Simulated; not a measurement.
# Collinear magnetic orders of GdIn

Does GdIn prefer parallel or opposed moments?

Method: PBEsol with U = 6 eV on Gd f; plane-wave spin-polarised DFT, collinear, default PAW files, self-consistent single point.

Most raw output is cut from this account.

## (1) The structure

Symmetry: P4/mmm, No. 123, tetragonal system. The conventional cell has a = 3.830 Å, b = 3.830 Å, c = 3.640 Å, α = 90.00°, β = 90.00°, γ = 90.00°. Gd has 8 In at 3.26 Å and 2 Gd at 3.64 Å nearest. Nearest to In lie 8 Gd at 3.26 Å and 2 In at 3.64 Å. Farther neighbours are not listed.

## (2) Start 1: ferro +

The first start has every moment pointing the same way.

Input file input.yaml:

```yaml
crystal:
  lattice:
    - [3.83, 0.0, 0.0]
    - [0.0, 3.83, 0.0]
    - [0.0, 0.0, 3.64]
  atoms:
    - { symbol: Gd, position: [0.0, 0.0, 0.0], spin: 7.0 }
    - { symbol: In, position: [0.5, 0.5, 0.5] }
magnetization:
  spin_polarized: true
kpoints:
  mp_grid: { grid: [10, 10, 12] }
hamiltonian:
  xc: pbesol
  hubbard:
    sites: [{ species: Gd, l: f, u_eff: 6.0 }]
    projectors: ortho-atomic
scf:
  occupations: { method: fermi_dirac, width: 0.1 }
  lower_state_search: "off"
checkpoint:
  write: ground.run
  compress: false
  write_wavefunctions: false
  write_every: 100000
output:
  write_density: true
  write_potential: true
  elf: true
  volumetric_format: npy
```

Launch:

```console
dft run input.yaml --threads 4 --pin off --max-ram 8192MiB --backend cpu --events-out ev --progress --plain --runs-dir out
```

Wall time 16 s (4 threads of Arm Neoverse V1, shared host); peak memory 0.61 GiB.

Site moment by atom:

```csv
atom,site moment (μB)
Gd1,7.22
In2,-0.03
```

The run ends ferromagnetic, with moments up to 7.22 μB.

Spin density in the ac plane at fractional y = 0.000, with atoms of Gd within 0.2 Å of it.

Ten even steps from '_' (0 e/Å³) to '@' (14 e/Å³), each cell a mean:
```
##==..__________________::++
::..______________________::
____________________________
____________________________
____________________________
____________________________
____________________________
____________________________
____________________________
____________________________
..________________________..
**==..__________________..==
@@**..__________________--##
```
Columns run along a (3.8 Å), rows up along c (3.6 Å). Atoms in or near the plane, at fractional coordinates: Gd at (0.00, 0.00).

Valence density in the ac plane at fractional y = 0.000, with atoms of Gd within 0.2 Å of it. It is the smooth field of the valence electrons, not physical close to the nuclei.

Ten steps, logarithmic in the rise over the least value, from '0' (0 e/Å³) to '9' (13 e/Å³), each cell a mean:
```
99752000013589
87641000002468
65421000001245
33210000000123
11000000000001
00000000000000
00000000000000
00000000000000
22100000000012
54310000001235
77531000002467
98742000013579
99752000013689
```
Columns run along a (3.8 Å), rows up along c (3.6 Å). Atoms in or near the plane, at fractional coordinates: Gd at (0.00, 0.00).

ELF in the ac plane at fractional y = 0.000, with atoms of Gd within 0.2 Å of it. It is the smooth field of the valence electrons, not physical close to the nuclei.

Ten even steps from '0' (0.11) to '9' (0.83), each cell a mean:
```
58972001004897
99951011002699
88510022100268
43100133310023
00002344431000
00123445443210
11123455443211
00012444432000
22000234310012
87410023200157
99840012101589
69972001003898
16983001004995
```
Columns run along a (3.8 Å), rows up along c (3.6 Å). Atoms in or near the plane, at fractional coordinates: Gd at (0.00, 0.00).

## (3) Run 2 (antiferro q=(1/2,1/2,1/2) +−)

Wavevectors q are in fractions of the reciprocal vectors of the first cell as typed.

Now an order with opposed moments, at the same cutoff and smearing.

The cell is doubled to 4 atoms to hold this order.

input.yaml, the sections that differ from step 2:

```yaml
crystal:
  lattice:
    - [7.66, 0.0, 0.0]
    - [3.83, 3.83, 0.0]
    - [3.83, 0.0, 3.64]
  atoms:
    - { symbol: Gd, position: [0.0, 0.0, 0.0], spin: 7.0 }
    - { symbol: Gd, position: [0.5, 0.0, 0.0], spin: -7.0 }
    - { symbol: In, position: [0.75, 0.5, 0.5] }
    - { symbol: In, position: [0.25, 0.5, 0.5] }
kpoints:
  mp_grid: { grid: [11, 11, 11] }
# magnetization, hamiltonian, scf, checkpoint: as in step 2
# output: removed
```

The job ended after 15 s (4 threads; peak memory 1.2 GiB; 57 s of CPU time).

Site moment by atom:

```
atom  site moment (μB)
 Gd1              7.17
 Gd2             -7.17
 In3              0.00
 In4              0.00
```

The run ends antiferromagnetic, with moments up to 7.17 μB, 5.77 meV an atom above the first run in free energy.

## (4) Run 3 (antiferro q=(1/2,1/2,0) +−)

The density is converged from the given moments; the state reached depends on that start.

The cell is doubled to 4 atoms to hold this order.

This run holds the same structure in another cell (c 5.284 → 3.640 Å, α 59.2 → 90.0°, β 43.5 → 90.0°).

input.yaml, the sections that differ from step 3:

```yaml
crystal:
  lattice:
    - [7.66, 0.0, 0.0]
    - [3.83, 3.83, 0.0]
    - [0.0, 0.0, 3.64]
  atoms:
    - { symbol: Gd, position: [0.0, 0.0, 0.0], spin: 7.0 }
    - { symbol: Gd, position: [0.5, 0.0, 0.0], spin: -7.0 }
    - { symbol: In, position: [0.0, 0.5, 0.5] }
    - { symbol: In, position: [0.5, 0.5, 0.5] }
kpoints:
  mp_grid: { grid: [5, 10, 12] }
# magnetization, hamiltonian, scf, checkpoint: as in step 3
```

Wall time 12 s (4 threads); peak memory 0.94 GiB; 47 s of CPU time.

Site moment by atom:

```
atom  site moment (μB)
 Gd1              7.26
 Gd2             -7.26
 In3              0.00
 In4              0.00
```

The run ends antiferromagnetic, with moments up to 7.26 μB, 5.81 meV an atom below the first run in free energy.

## (5) Order 4, typed as antiferro q=(0,1/2,0) +−

The cell is doubled to 4 atoms to hold this order.

This run holds the same structure in another cell (a 7.660 → 3.830 Å, b 5.416 → 7.660 Å, γ 45.0 → 90.0°).

input.yaml, the sections that differ from step 4:

```yaml
crystal:
  lattice:
    - [3.83, 0.0, 0.0]
    - [0.0, 7.66, 0.0]
    - [0.0, 0.0, 3.64]
  atoms:
    - { symbol: Gd, position: [0.0, 0.0, 0.0], spin: 7.0 }
    - { symbol: Gd, position: [0.0, 0.5, 0.0], spin: -7.0 }
    - { symbol: In, position: [0.5, 0.25, 0.5] }
    - { symbol: In, position: [0.5, 0.75, 0.5] }
kpoints:
  mp_grid: { grid: [10, 5, 12] }
# magnetization, hamiltonian, scf, checkpoint: as in step 4
```

Wall time 18 s (4 threads); peak memory 1.2 GiB; 70 s of CPU time.

The run ends antiferromagnetic, with moments up to 7.29 μB, 13.5 meV an atom below the first run in free energy.

## (6) Run 5 (antiferro q=(0,0,1/2) +−)

This order needs a doubled cell of 4 atoms.

This run holds the same structure in another cell (b 7.660 → 3.830 Å, c 3.640 → 7.280 Å).

input.yaml, the sections that differ from step 5:

```yaml
crystal:
  lattice:
    - [3.83, 0.0, 0.0]
    - [0.0, 3.83, 0.0]
    - [0.0, 0.0, 7.28]
  atoms:
    - { symbol: Gd, position: [0.0, 0.0, 0.0], spin: 7.0 }
    - { symbol: Gd, position: [0.0, 0.0, 0.5], spin: -7.0 }
    - { symbol: In, position: [0.5, 0.5, 0.25] }
    - { symbol: In, position: [0.5, 0.5, 0.75] }
kpoints:
  mp_grid: { grid: [10, 10, 6] }
# magnetization, hamiltonian, scf, checkpoint: as in step 5
```

It took 11 s on 4 threads; peak memory 0.93 GiB.

The run ends antiferromagnetic, with moments up to 7.26 μB, 8.78 meV an atom below the first run in free energy.

## (7) The states side by side

Lowest of the starts tried; no proof of the ground state. Ranking, by row:

```
                 typed order        final state  order kept  energy over the lowest (meV an atom)  energy (meV a magnetic atom)  largest moment (μB)  net moment (μB a cell)  atoms
    antiferro q=(0,1/2,0) +-  antiferromagnetic         yes                                     0                             0                7.291                       0      4
    antiferro q=(0,0,1/2) +-  antiferromagnetic         yes                                  4.73                          9.46                7.263                       0      4
  antiferro q=(1/2,1/2,0) +-  antiferromagnetic         yes                                 7.702                          15.4                7.259                       0      4
                     ferro +      ferromagnetic         yes                                 13.51                         27.02                7.223                    7.37      2
antiferro q=(1/2,1/2,1/2) +-  antiferromagnetic         yes                                 19.29                         38.57                7.166                       0      4
```

## (8) Check by the couplings

Couplings from a run on the lowest state (constrained moments), the nearest shells, then any above a tenth of the largest J:

| pair | distance (Å) | mean J (meV) | range within the shell (meV) |
| --- | --- | --- | --- |
| Gd–Gd | 3.64 | 3.98 | 0 |
| Gd–Gd | 3.83 | 1.55 | 0.22 |
| Gd–Gd | 5.28 | -1.17 | 0.10 |
| Gd–Gd | 5.42 | -0.953 | 0 |
| Gd–Gd | 6.53 | -0.841 | 0 |
| Gd–Gd | 7.28 | 0.556 | 0 |
| Gd–Gd | 7.66 | 0.144 | 0.22 |
| Gd–Gd | 8.23 | -0.181 | 0.0092 |

With E = −Σ J e·e over ordered pairs, summed pair by pair out to 11.49 Å, the orders cost (meV a magnetic atom):

| typed order | self-consistent | from the couplings |
| --- | --- | --- |
| antiferro q=(0,1/2,0) +- | 0.0 | 0.0 |
| antiferro q=(0,0,1/2) +- | 9.5 | 9.3 |
| antiferro q=(1/2,1/2,0) +- | 15.4 | 16.2 |
| ferro + | 27.0 | 26.6 |
| antiferro q=(1/2,1/2,1/2) +- | 38.6 | 35.0 |

## (9) Results

```yaml
lowest_state_found: antiferromagnetic (typed antiferro q=(0,1/2,0) +−)
largest_site_moment_in_that_state: 7.29 μB
net_moment_a_cell_in_that_state: 0 μB
next_state: antiferromagnetic, 9.46 meV a magnetic atom higher
```

**Reading.** Of the runs that finished, the antiferromagnetic state from the start «antiferro q=(0,1/2,0) +−» lies lowest, with moments up to 7.29 μB, 9.5 meV a magnetic atom below the next, another antiferromagnetic state. The moments on Gd change by no more than 2 % between the orders, so they keep their size. The couplings rank the orders as the self-consistent runs do; the largest miss is 3.62 meV, on an order at 38.6 meV.

To bear in mind: The k meshes of the cells are not all equivalent, which blurs small differences. Only free energies at a smearing of 0.1 eV are compared; with states at the Fermi level the differences shift at zero width. Only 5 distinct end states were reached, which is no proof of the ground state: further patterns and wavevectors are not in the ranking. The cell is a database entry; whether it is the phase that this substance takes at low temperature was not checked, so the results belong to this structure alone. The program's own search for lower states was off in the run that this rests on. The 4f shell is half filled, so it carries no orbital moment to first order.

[Logs and program files are shortened in this print: banners, set-up blocks, solver, clock and traceback lines can be left out without a mark of their own.]

[Logs are printed without paths, hosts, clocks, repeated set-up lines and the standing remarks that a program may print on its own settings, such as how far it seeks lower states.]

[Hosts, paths, dates, database ids (printed as entryN), source tags and the programs' standing remarks are cut or masked in the printed files.]

[Where a cell is said to come from a database of computed structures, the database is the Materials Project.]
